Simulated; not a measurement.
# Ga_C in C (Fd-3m): charge-transition levels and formation energies

Aim: at which Fermi levels does Ga_C in C (Fd-3m) change its charge? The model is a cell of 128 host atoms with 1 C taken out and 1 Ga put in.

Main program and level: unnamed code; place-levels on HSE06 runs: charge-transition levels and formation energies with image-charge correction and potential alignment at the atomic sites; PAW set soft_1.

The experiments to compare with:

For C, diamond (bulk crystal), “Fermi level pinning by defects can explain the large reported carbon 1s binding energy variations in diamond” (2019, arxiv:1902.02958) quotes earlier work: band gap (band gap, experimental literature value) 5.5 eV [literature value quoted in passing in the introduction; temperature not stated].

In doubt: a hybrid run on one k-point (in some of the runs), which bears on gaps, levels and energies.

### 1. Set-up

The cell holds 128 atoms: 127 C and 1 Ga. Cell: a = 10.052 Å, b = 10.052 Å, c = 10.052 Å, α = 60.0°, β = 60.0°, γ = 60.0°. It derives from C (space group Fd-3m). Nearest the centre at fractional (0.500, 0.500, 0.500): Ga85 at 0.00 Å, C86 at 1.54 Å, C54 at 1.54 Å, C78 at 1.54 Å, C84 at 1.54 Å, C53 at 2.51 Å, C55 at 2.51 Å, C83 at 2.51 Å.

Known beforehand: the electronic dielectric constant, 5.87, and the static one, 5.87, from a response run on this crystal (DFPT, PBEsol) at that run's own cell.

The cell's shortest repeat is 10.1 Å.

### 2. Charge states

Levels follow from differences of total energies between charge states, each relaxed by itself.

Each atom starts 0.05 Å or so off its site in a random direction: a symmetric start keeps its symmetry, and would miss off-centre moves and Jahn–Teller distortions. Forces are taken at one point at (¼, ¼, ¼). The cell holds 2 electrons more than the neutral one, with a uniform background that keeps it neutral on the whole. The electron count is odd, so at least one spin is unpaired; this run locks the moment at 1 μB.

One of the inputs; charge, spin and start change from state to state.

qm2_M1.relax/input.yaml

```yaml
crystal:
  lattice:
    - [0.0, 1.77688093, 1.77688093]
    - [1.77688093, 0.0, 1.77688093]
    - [1.77688093, 1.77688093, 0.0]
  atoms:
    - { symbol: C, position: [0.0, 0.0, 0.0] }
    - { symbol: C, position: [0.25, 0.25, 0.25] }
  supercell: [4, 4, 4]
  defects: [{ substitution: { at: 84, symbol: Ga } }]
total_charge: -2
basis:
  ecutwfc: 420
  xc_grid: 2
hamiltonian:
  xc: pbesol
  pseudopotentials: { kind: paw, paw: { folder: soft_1 }, xc_functional: pbe }
kpoints:
  mp_grid: { grid: [1, 1, 1], shift: [0.25, 0.25, 0.25] }
magnetization:
  spin_polarized: true
  initial_magnetization: 1
  spin_locking: { lock_magnetization: hard }
scf:
  occupations: { method: fixed }
  max_iter: 80
output:
  forces: true
  charged_corrections:
    epsilon: 5.87
    static_epsilon: 5.87
    defect_position: [0.5, 0.5, 0.5]
relax:
  f_tol: 0.02
  max_steps: 60
  random_displacement: { amplitude: 0.05, seed: 3441 }
checkpoint:
  write: "../qm2_M1.relax.run"
  compress: false
  write_wavefunctions: true
  write_every: 100000
```

Run with:

```sh
dft run input.yaml --threads 8 --pin off --max-ram 18841MiB --backend cpu --events-out ev --progress --plain --runs-dir out
```

Exact exchange opens the gap and lessens the self-interaction that spreads bound carriers; this run is a single point that starts from the saved hybrid relaxation.

The run of this state that the levels use, under HSE06:

qm2_M1.hybq/input.yaml

```yaml
crystal:
  checkpoint: "../qm2_M1.hrelax.run"
  host: checkpoint
total_charge: -2
basis:
  ecutwfc: 420
  xc_grid: 2
hamiltonian:
  xc: hse06
  pseudopotentials: { kind: paw, paw: { folder: soft_1 } }
kpoints:
  mp_grid: { grid: [1, 1, 1], shift: [0.25, 0.25, 0.25] }
magnetization:
  spin_polarized: true
  initial_magnetization: 1
  spin_locking: { lock_magnetization: hard }
scf:
  occupations: { method: fermi_dirac, width: 0.01 }
  max_iter: 80
output:
  forces: true
  charged_corrections:
    epsilon: 5.87
    static_epsilon: 5.87
    defect_position: [0.5, 0.5, 0.5]
  eigenvalues: true
  eigenstates: { localisation: true }
  populations: true
  efg: {}
  write_density: true
  write_potential: true
  volumetric_format: npy
checkpoint:
  read: "../qm2_M1.hrelax.run"
  write: "../qm2_M1.hybq.run"
  compress: false
  write_wavefunctions: false
  write_every: 100000
```

Relaxations under PBEsol at one point at (¼, ¼, ¼); times on 8 threads of Arm Neoverse V2, shared host:

```
charge  moment (μB)  occupations        outcome  steps  largest displacement against the far atoms (Å)     time
    −2            1        fixed      converged      7                                            0.24  1.7 min
    −1            0        fixed      converged      6                                            0.24     42 s
     0            1        fixed      converged     12                                            0.26    3 min
    +1            0        fixed  not converged      -                                               -     33 s
    +1            0  fermi-dirac      converged     13                                            0.27  1.7 min
```

Relaxations under HSE06 at one point at (¼, ¼, ¼); times on 8 threads of Arm Neoverse V2, shared host:

```
charge  moment (μB)  occupations    outcome  steps  largest displacement against the far atoms (Å)     time
    −2            1        fixed  converged      2                                            0.24   12 min
    −1            0        fixed  converged      2                                            0.24  5.1 min
     0            1        fixed  converged      4                                            0.27   20 min
    +1            0  fermi-dirac  converged      5                                            0.28   11 min
```

Single points under HSE06 at one point at (¼, ¼, ¼); times on 8 threads of Arm Neoverse V2, shared host:

```
charge  moment (μB)  occupations    outcome     time
    −2            1  fermi-dirac  converged    6 min
    −1            0  fermi-dirac  converged  2.5 min
     0            1  fermi-dirac  converged  6.2 min
    +1            0  fermi-dirac  converged    2 min
```

Distances (Å) from Ga85 to the nearest atoms after relaxation with HSE06:

```
charge  moment (μB)      1.      2.      3.      4.      5.      6.
    −2            1  C 1.78  C 1.78  C 1.78  C 1.78  C 2.56  C 2.56
    −1            0  C 1.78  C 1.78  C 1.78  C 1.78  C 2.56  C 2.56
     0            1  C 1.77  C 1.77  C 1.77  C 1.85  C 2.52  C 2.52
    +1            0  C 1.76  C 1.77  C 1.78  C 1.88  C 2.50  C 2.50
```

### 3. Levels against the band edges, HSE06

A charged cell interacts with its images and the background, and its potential has another zero than the host's. place-levels removes the first by a point-charge model, screened by the static dielectric constant since the ions have relaxed around the charge, and the second by comparing potentials at atoms far from the defect.

The host is a run of the defect-free crystal in the same cutoffs, grids and k-points, so that basis and sampling errors cancel in part in the differences. The host is run in a cell of 2 atoms on a matching mesh. Its band edges are searched through the zone by a band path, so the gap is smaller than, or equal to, that on the mesh. Chemical potentials are energies per atom of C (diamond) and Ga (alpha-Ga (Cmce)), run with the same functional and cutoff. Carbon is taken as diamond, which semilocal functionals can put about 0.1 eV an atom over graphite.

levels.hybq.yaml

```yaml
host:
  run: host.hybq.run
states: [qm2_M1.hybq.run, qm1.hybq.run, q0_M1.hybq.run, qp1.hybq.run]
geometry_from:
  qm2_M1.hybq.run: qm2_M1.hrelax.run
  qm1.hybq.run: qm1.hrelax.run
  q0_M1.hybq.run: q0_M1.hrelax.run
  qp1.hybq.run: qp1.hrelax.run
  host.hybq.run: host.hrelax.run
chemical_potentials:
  C:
    energy: -250.883537
    dataset: "<sha256 of the dataset>"
  Ga:
    energy: -3783.450871
    dataset: <sha256 of the dataset>
```

Run with:

```sh
dft place-levels levels.hybq.yaml -- --threads 8 --pin off --max-ram 18841MiB
```

Numbers of over 12 decimals in the logs are rounded to 6 here.

Log:

```text
[... repeated set-up lines and file paths are left out, and long positions are rounded to six places ...]
(+1/0) 0.182 eV above the valence edge, 5.104 eV under the conduction edge
(0/-1) 1.277 eV above the valence edge, 4.009 eV under the conduction edge
(-1/-2) 5.337 eV above the valence edge (+6.447 eV without the band-filling correction), in the conduction band
formation energy of charge +1: +8.946 eV with the Fermi level at the valence edge
formation energy of charge 0: +9.128 eV with the Fermi level at the valence edge
formation energy of charge -1: +10.405 eV with the Fermi level at the valence edge
formation energy of charge -2: +15.742 eV with the Fermi level at the valence edge
  edges by hse06, gap 5.286 eV; the host is sampled to repeats of 10.05 Å
  the defect's cells are sampled to repeats of 10.05 Å, like sampling
  charge +1: -35645.6327 eV with its correction of +0.454 eV, at epsilon 5.87, aligned at sites: +0.0583 eV, mean over 41 atomic sites at or beyond 5.03 Å from the defect at [0.5000, 0.5000, 0.5000], with -0.000002 for the charge's moments and without [...]
  charge 0: +0.000 eV for its dipole among its images, +0.000 omitted
  charge -1: -35618.2362 eV with its correction of +0.199 eV, at epsilon 5.87, aligned at sites: +0.1967 eV, mean over 41 atomic sites at or beyond 5.03 Å from the defect at [0.5000, 0.5000, 0.5000], with +0.000000 for the charge's moments and without [...]
  charge -2: -35598.8208 eV with its correction of +0.908 eV, at epsilon 5.87, aligned at sites: +0.3372 eV, mean over 41 atomic sites at or beyond 5.03 Å from the defect at [0.5000, 0.5000, 0.5000], with +0.000000 for the charge's moments and without [...]
  of the host: (host) hybrid's levels can ripple along a path where its exchange mesh is coarse, and an extremum then takes the crest, of which none of its warnings tells: converge the edges in the exchange mesh (kpoints.mp_grid)
  of states[3] (qp1.hybq.run): how wide its charge is, is not read beside other atoms or cores, and a band state would take no correction. [...]
  of states[2] (q0_M1.hybq.run): gap_may_close_across_zone; stability_check_not_made; of the run under geometry_from: gap_may_close_across_zone; of the run under geometry_from: stability_check_not_made
  of states[1] (qm1.hybq.run): how wide its charge is, is not read beside other atoms or cores, and a band state would take no correction. [...]
  of states[0] (qm2_M1.hybq.run): how wide its charge is, is not read beside other atoms or cores, and a band state would take no correction. [...]
```

Wall time 0.24 s (8 threads of Arm Neoverse V2, shared host).

Levels between the charges placed, in eV above the valence top:

```
       gap (eV)  (+1/0)  (0/−1)  (−1/−2)
HSE06      5.29    0.18    1.28     5.34
```

Corrections by state:

```
charge  moment (μB)  image terms and alignment (eV)  band filling (eV)  ε used  over the lowest of its charge, as the program ranks them, band filling apart (eV)
    +1          0.0                           0.454                  -    5.87                                                                              0.000
     0          1.0                           0.000                  -       -                                                                              0.000
    −1          0.0                           0.199                  -    5.87                                                                              0.000
    −2          1.0                           0.908             -1.110    5.87                                                                              0.000
```

From the program's caveats on the states, each cut to its opening words:

- charge +1, −1, −2 (1 μB): how wide its charge is, is not read beside other atoms or cores, and a band state would take no correction
- charge +1, 0 (1 μB), −2 (1 μB): flagged: gap may close across zone
- charge 0 (1 μB), −2 (1 μB): flagged: stability check not made
- charge −1: its alignment with the host at atomic sites is doubtful: the mean over the far sites moves by +0.0516 eV from their farther parts to their nearer, more than [...]
- charge −2 (1 μB): a band-filling correction moves a carrier to the host's band edge, which changes its energy by -1.110 eV

Chemical potentials of the elements' reference phases, run alike. Formation energy by charge state (elemental references; gap 5.29 eV):

```
charge  at valence top (eV)  at conduction bottom (eV)  correction included (eV)
    +1                 8.95                      14.23                      0.45
     0                 9.13                       9.13                      0.00
    −1                10.41                       5.12                      0.20
    −2                15.74                       5.17                     -0.20
```

(Fermi level (eV), lowest formation energy (eV)): (0.00, 8.95), (0.48, 9.13), (0.96, 9.13), (1.44, 8.96), (1.92, 8.48), (2.40, 8.00), (2.89, 7.52), (3.37, 7.04), (3.85, 6.56), (4.33, 6.08), (4.81, 5.60), (5.29, 5.12)

The lowest state changes at 0.18 eV (+1/0) and 1.28 eV (0/−1) above the valence top.

### 4. Results

- gap of the host: 5.29 eV (HSE06)
- level (plus 1/0): 0.18 eV above the valence top
- level (0/minus 1): 1.28 eV above the valence top
- level (minus 1/minus 2): 5.34 eV above the valence top, past the conduction bottom (6.45 eV above the valence top without the band-filling term)
- lowest of the charges placed, just above the valence top (0.02 eV): +1
- lowest of the charges placed, just below the conduction bottom (0.02 eV): −1
- lowest formation energy at mid-gap of the charges run, elemental references: 7.76 eV

Of the charges placed (−2, −1, 0 and +1), the lowest changes at 0.18 eV (+1/0) and 1.28 eV (0/−1) above the valence top, in a gap of 5.29 eV. (+1/0) lies nearer to a band edge than the share of the finite-size correction in it (0.45 eV), and that correction holds for a localised charge alone. Charges above +1 were not placed, so these runs say nothing of levels that involve them. States placed: +1 at 0 μB; 0 at 1 μB; −1 at 0 μB; −2 at 1 μB. Other spin states or structures, where not listed, weren't placed. The program finds carriers beyond a band edge of the host and adds a band-filling term at charge −2 (-1.11 eV); steps to such a charge show no bound level, and a defect level inside a band would be read the same way. Ga is taken at its element; compounds, which aren't counted here, bound the chemical potentials and would shift these formation energies. At these k-points the host's energy lies 0.034 eV an atom over its dense-mesh value, so formation energies, which change the electron count of bands, can be off by tenths of an eV. Charge +1 ran without spin polarisation alone, with filled and empty levels under 1 eV apart; a triplet, if lower, would move its levels. The program doubts the alignment of potentials for at least one state, a sign that the cell is small. What this leaves open: one k-point off the zone centre stands for the whole zone.

Comparison with the measured values:

```
                             quantity  measured            HSE06
band gap (least gap of the host) (eV)       5.5  5.29 (-0.21 eV)
```

Measured values from arxiv:1902.02958 (2019).

**Verdict.** The band gap is off by -0.21 eV. Zero-point and thermal motion shift the measured gap.

[Logs are printed without paths, hosts, clocks, repeated set-up lines and the standing remarks that a program may print on its own settings, such as how far it seeks lower states.]

[Hosts, paths, dates, database ids (printed as entryN), source tags and the programs' standing remarks are cut or masked in the printed files.]

[Where a table of states has a column of steps, it counts the stored structures, which are thinned; the runs took as many ionic steps or more.]

[A defect's name tells the site on which it was built; relaxed atoms can leave that site.]

[For some hosts the program warned that the k-mesh of the response run may be too coarse for force constants and the static dielectric constant; such warnings are not shown here.]
